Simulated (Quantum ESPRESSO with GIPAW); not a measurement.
# From a shielding tensor to span, skew and asymmetry: 29Si in SiO2

A GIPAW calculation (PBEsol, plane-wave PAW, Quantum ESPRESSO with GIPAW in a patched development version; no macroscopic shape term) gives this shielding tensor, in ppm and Cartesian axes, for one Si site of SiO2 (atom 1; SiO4, Q4; site symmetry 1):

```
    424.69        1.32       -0.84
      7.19      446.22        1.39
    -14.02       -8.56      420.63
```

The cell is the P-4c2 form of a database entry, atoms relaxed, static and at 0 K.

**Task.** Find the isotropic shielding, the principal values, span and skew, and the reduced anisotropy and asymmetry.

1. The isotropic value is a third of the trace: (424.69 + 446.22 + 420.63) / 3 = 430.5 ppm.

2. Line positions depend to first order on the symmetric part alone, (σ + σᵀ)/2. The antisymmetric part, at most 6.6 ppm here, drops out. Less the isotropic value, the symmetric part is

```
     -5.82        4.26       -7.43
      4.26       15.71       -3.59
     -7.43       -3.59       -9.88
```

3. For this traceless matrix D, let p = tr(D²)/6 = 91.77 and q = det(D)/2 = 258.7. With φ = arccos(q / p^(3/2)) / 3 = 24.30°, the eigenvalues are 2√p cos(φ + 120°·m): 17.5, -1.9 and -15.6. So σ11 = 415.0, σ22 = 428.6 and σ33 = 448.0 ppm.

4. Span Ω = σ33 − σ11 = 33.0 ppm. Skew κ = 3(σ_iso − σ22)/Ω = 0.17.

5. In the Haeberlen order, zz is the value farthest from σ_iso (448.0), yy the nearest (428.6). The reduced anisotropy is σ_zz − σ_iso = 17.5 ppm and η = (σ_yy − σ_xx)/(σ_zz − σ_iso) = 0.78.

6. From the shielding alone, a static powder pattern of a rigid site is 33.0 ppm wide, with its peak 19.4 ppm from the most shielded edge.

Wall times in the study that this comes from, which may hold more runs than are used here (PBEsol, SiO2, 24 atoms, k-mesh 2×2×2, cutoff 55 Ry), all on 4 MPI ranks of Arm Neoverse V1, shared host:

| program | run | wall time |
| --- | --- | --- |
| Quantum ESPRESSO's pw.x | SCF | 2.6 min |
| Quantum ESPRESSO's gipaw.x | NMR shieldings | 5.3 min |

Each time is that of one step. Some steps read the files of earlier runs, which need not all be listed here.

[Banner, clock, file and message-heading lines were taken out of the pw.x and gipaw.x logs.]

[Logs are printed without paths, hosts, clocks, repeated set-up lines and the standing remarks that a program may print on its own settings, such as how far it seeks lower states.]

[Hosts, paths, dates, database ids (printed as entryN), source tags and the programs' standing remarks are cut or masked in the printed files.]

[This study's Quantum ESPRESSO runs used a patched development version (8.0dev).]
